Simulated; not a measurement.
# AlIr (Pm-3m): cost and accuracy of phonon frequencies, part 2 of 2

Which level is worth its cost for the vibrations of AlIr (Pm-3m)?

DFT PBEsol, scalar-relativistic, plane waves, PAW (the session's first sound run).

So far. Step 7 (Relaxation at the next level, cutoff 925.187 eV, level …): The volume is 14.21 Å³/atom, +6.5 % against the base level. Step 8 (Phonons at this level, cutoff 925.187 eV, task phonons …): The highest optical mode at the zone centre (no LO-TO term) is 240.3 cm⁻¹, -52.1 cm⁻¹ against the base run, at a volume +6.5 % from the base. Acoustic zeros apart, the lowest mode solved is real, 84.6 cm⁻¹.

**9. Relaxation at the next level, cutoff 500 eV, level r2SCAN+rVV10, PAW**

The meta-GGA r2SCAN uses the kinetic energy density and often gives cells nearer experiment than a GGA. The rVV10 kernel adds long-range dispersion to the meta-GGA, which matters where layers or molecules are weakly bound. The cell is relaxed at this level first, starting from the base cell; the level goes from PBEsol, PAW to r2SCAN+rVV10, PAW, with a cutoff of 500 eV. More than one thing changes, so a shift can't be laid on one alone.

This step: DFT r2SCAN+rVV10, scalar-relativistic, plane waves, PAW.

Contents of input.yaml:

```yaml
crystal:
  lattice:
    - [2.9888042097, 0.0, 0.0]
    - [0.0, 2.9888042097, 0.0]
    - [0.0, 0.0, 2.9888042097]
  atoms:
    - { symbol: Al, position: [0.0, 0.0, 0.0] }
    - { symbol: Ir, position: [0.5, 0.5, 0.5] }
kpoints:
  mp_grid: { grid: [16, 16, 16] }
hamiltonian:
  xc: r2scan
  dispersion: rvv10
scf:
  occupations: { method: methfessel_paxton, width: 0.2 }
output:
  forces: true
  stress: true
  eigenvalues: true
relax:
  adjacent_minimum: "off"
  f_tol: 0.001
  max_steps: 60
  cell: { stress_tol: 0.01 }
```

On the command line:

```console
> dft run input.yaml --threads 4 --pin off --max-ram 7168MiB --backend cpu --events-out ev --progress --plain --runs-dir out
```

The job ended after 8.1 s (4 threads of Arm Neoverse V2, shared host; peak memory 0.47 GiB).

Little changed from the start: no atom moved by 0.005 Å and no cell edge by 0.1 %.

The volume is 13.31 Å³/atom, -0.3 % against the base level.

**10. Phonons at this level, cutoff 500 eV, task phonons by finite displacements**

Phonons at this level's own cell. They come from finite displacements.

input.yaml, the sections that differ from step 9:

```yaml
crystal:
  lattice:
    - [2.9859058721, 0.0, 0.0]
    - [0.0, 2.9859058721, 0.0]
    - [0.0, 0.0, 2.9859058721]
  atoms:
    - { symbol: Al, position: [0.0, 0.0, 0.0] }
    - { symbol: Ir, position: [0.5, 0.5, 0.5] }
output:
  eigenvalues: true
phonons:
  method: fd
  qmesh: [2, 2, 2]
  temperatures: { t_max: 1000, t_step: 50 }
  qpath:
    path:
      - [[0.0, 0.0, 0.0], [0.0, 0.5, 0.0], [0.5, 0.5, 0.0], [0.0, 0.0, 0.0], [0.5, 0.5, 0.5], [0.0, 0.5, 0.0]]
      - [[0.5, 0.5, 0.5], [0.5, 0.5, 0.0]]
    npoints: 10
# kpoints, hamiltonian, scf: as in step 9
# relax: removed
```

Elapsed: 2.8 min, on 4 threads; peak memory 1.4 GiB; 11 min of CPU time.

The highest optical mode at the zone centre (no LO-TO term) is 300.0 cm⁻¹, +7.6 cm⁻¹ against the base run, at a volume -0.3 % from the base. Acoustic zeros apart, the lowest mode solved is real, 115 cm⁻¹.

**11. The series together**

Times are for 4 threads of Arm Neoverse V2, shared host. The series side by side:

| no. | level | highest optical mode at the zone centre (no LO-TO term) (cm⁻¹) | volume per atom (Å³) | time | memory (GiB) |
| --- | --- | --- | --- | --- | --- |
| 1 | PBEsol, PAW | 292.4 | 13.35 | 40 s | 0.94 |
| 2 | LDA, PAW | 294.9 | 13.08 | 39 s | 0.92 |
| 3 | BLYP, NC | 240.3 | 14.21 | 1.9 min | 2.0 |
| 4 | r2SCAN+rVV10, PAW | 300.0 | 13.31 | 2.8 min | 1.4 |

The runs together. Table of phonon density of states by wavenumber; read off at these points; values in 1/cm⁻¹/cell:

| wavenumber (cm⁻¹) | PBEsol, PAW | LDA, PAW | BLYP, NC | r2SCAN+rVV10, PAW |
| --- | --- | --- | --- | --- |
| 2 | 0 | 0 | 0 | 0 |
| 22 | 2.4e-4 | 2.3e-4 | 4.0e-4 | 2.1e-4 |
| 38 | 8.3e-4 | 8.0e-4 | 0.00152 | 7.3e-4 |
| 58 | 0.00229 | 0.00221 | 0.00487 | 0.00198 |
| 72 | 0.00438 | 0.0042 | 0.0116 | 0.00374 |
| 92 | 0.0104 | 0.00985 | 0.0458 | 0.0084 |
| 108 | 0.0243 | 0.0224 | 0.0322 | 0.0171 |
| 122 | 0.0471 | 0.0456 | 0.0449 | 0.0395 |
| 128 | 0.0401 | 0.0387 | 0.0546 | 0.0437 |
| 142 | 0.0461 | 0.0454 | 0.0146 | 0.0384 |
| 152 | 0.0718 | 0.0817 | 0.00616 | 0.0499 |
| 162 | 0.0162 | 0.0255 | 2.3e-4 | 0.0443 |
| 178 | 2.6e-4 | 0.00218 | 0 | 0.00379 |
| 198 | 0 | 0 | 0 | 0 |
| 212 | 0 | 0 | 0 | 0 |
| 232 | 0 | 0 | 0.00675 | 0 |
| 248 | 0 | 0 | 0.0413 | 0 |
| 268 | 0 | 0 | 0.0291 | 0 |
| 282 | 0.00857 | 0.00662 | 0.0292 | 9.2e-4 |
| 298 | 0.0552 | 0.0440 | 0.0427 | 0.0175 |
| 302 | 0.044 | 0.0510 | 0.0435 | 0.0432 |
| 318 | 0.0281 | 0.0278 | 0.0149 | 0.0308 |
| 338 | 0.0333 | 0.0300 | 0.0078 | 0.0293 |
| 342 | 0.0436 | 0.0336 | 0.00675 | 0.0324 |
| 352 | 0.0249 | 0.0379 | 0.00509 | 0.0501 |
| 372 | 0.0115 | 0.0131 | 0.00235 | 0.0150 |
| 388 | 0.00756 | 0.00839 | - | 0.00924 |
| 408 | 0.00451 | 0.00508 | - | 0.00569 |
| 422 | 0.0028 | 0.00335 | - | 0.00393 |
| 442 | 0 | 9.3e-4 | - | 0.00194 |

The runs together, line C_V. The C_V by temperature; values in J/mol-atom/K:

| temperature (K) | PBEsol, PAW | LDA, PAW | BLYP, NC | r2SCAN+rVV10, PAW |
| --- | --- | --- | --- | --- |
| 0 | 0 | 0 | 0 | 0 |
| 50 | 4.62 | 4.50 | 6.13 | 4.25 |
| 100 | 11.9 | 11.7 | 13.8 | 11.5 |
| 150 | 16.7 | 16.5 | 18.3 | 16.3 |
| 200 | 19.5 | 19.4 | 20.7 | 19.2 |
| 250 | 21.2 | 21.1 | 22.1 | 21.0 |
| 300 | 22.2 | 22.1 | 22.9 | 22.1 |
| 350 | 22.9 | 22.8 | 23.4 | 22.8 |
| 400 | 23.3 | 23.3 | 23.7 | 23.2 |
| 450 | 23.6 | 23.6 | 24.0 | 23.6 |
| 500 | 23.9 | 23.9 | 24.2 | 23.8 |
| 550 | 24.1 | 24.0 | 24.3 | 24.0 |
| 600 | 24.2 | 24.2 | 24.4 | 24.2 |
| 650 | 24.3 | 24.3 | 24.5 | 24.3 |
| 700 | 24.4 | 24.4 | 24.5 | 24.4 |
| 750 | 24.5 | 24.4 | 24.6 | 24.4 |
| 800 | 24.5 | 24.5 | 24.6 | 24.5 |
| 850 | 24.6 | 24.6 | 24.7 | 24.5 |
| 900 | 24.6 | 24.6 | 24.7 | 24.6 |
| 950 | 24.6 | 24.6 | 24.7 | 24.6 |
| 1000 | 24.7 | 24.7 | 24.7 | 24.7 |

**12. The ladder**

All rungs together, with their cost.

Cost is the CPU time of the rung's last relaxation and its phonon run, which differ in method or in what they compute, so the costs are not like for like. Ladder, by row:

| level | volume (Å³/atom) | gap on mesh (eV) | highest optical mode at Γ (cm⁻¹) | lowest solved mode, acoustic zeros apart (cm⁻¹) | highest frequency (cm⁻¹) | zero-point energy (eV/cell) | mean ε∞ | core-minutes |
| --- | --- | --- | --- | --- | --- | --- | --- | --- |
| PBEsol, PAW | 13.35 | 0 | 292.4 | 110.9 | 440.3 | – | – | 2.6 |
| LDA, PAW | 13.08 | 0 | 294.9 | 111.6 | 446.3 | – | – | 2.6 |
| BLYP, NC | 14.21 | 0 | 240.3 | 84.6 | 383.6 | – | – | 8.3 |
| r2SCAN+rVV10, PAW | 13.31 | 0 | 300 | 115.4 | 454.4 | – | – | 11.6 |

**13. Summary of results**

```
highest optical mode at the zone centre (no LO-TO term), PBEsol, PAW       : 292 cm⁻¹
highest optical mode at the zone centre (no LO-TO term), LDA, PAW          : 295 cm⁻¹
highest optical mode at the zone centre (no LO-TO term), BLYP, NC          : 240 cm⁻¹
highest optical mode at the zone centre (no LO-TO term), r2SCAN+rVV10, PAW : 300 cm⁻¹
```

What this shows: Across the rungs the highest optical mode at the zone centre (no LO-TO term) spans 240 cm⁻¹ (BLYP, NC) to 300 cm⁻¹ (r2SCAN+rVV10, PAW), a spread of 20.4 % of the base value, while the cell spans 13.08 (LDA, PAW) to 14.21 Å³/atom (BLYP, NC). The phonon runs cost from 2.4 min (LDA, PAW) to 11 min (r2SCAN+rVV10, PAW) of CPU time. The rungs differ in method, mesh or in what they compute (field response, Raman tensors), so these times are not like for like. With no gap, or one that is small against the smearing, the frequencies hang on the k mesh and the smearing, most of all near Kohn anomalies. Spin-orbit coupling is left out, which can matter for the heavy elements here. A phonon run warned that its eigensolver left some bands unconverged in a pass. These are harmonic frequencies at zero temperature: anharmonic shifts, linewidths and thermal expansion are left out.

[Logs are printed without paths, hosts, clocks, repeated set-up lines and the standing remarks that a program may print on its own settings, such as how far it seeks lower states.]

[Hosts, paths, dates, database ids (printed as entryN), source tags and the programs' standing remarks are cut or masked in the printed files.]
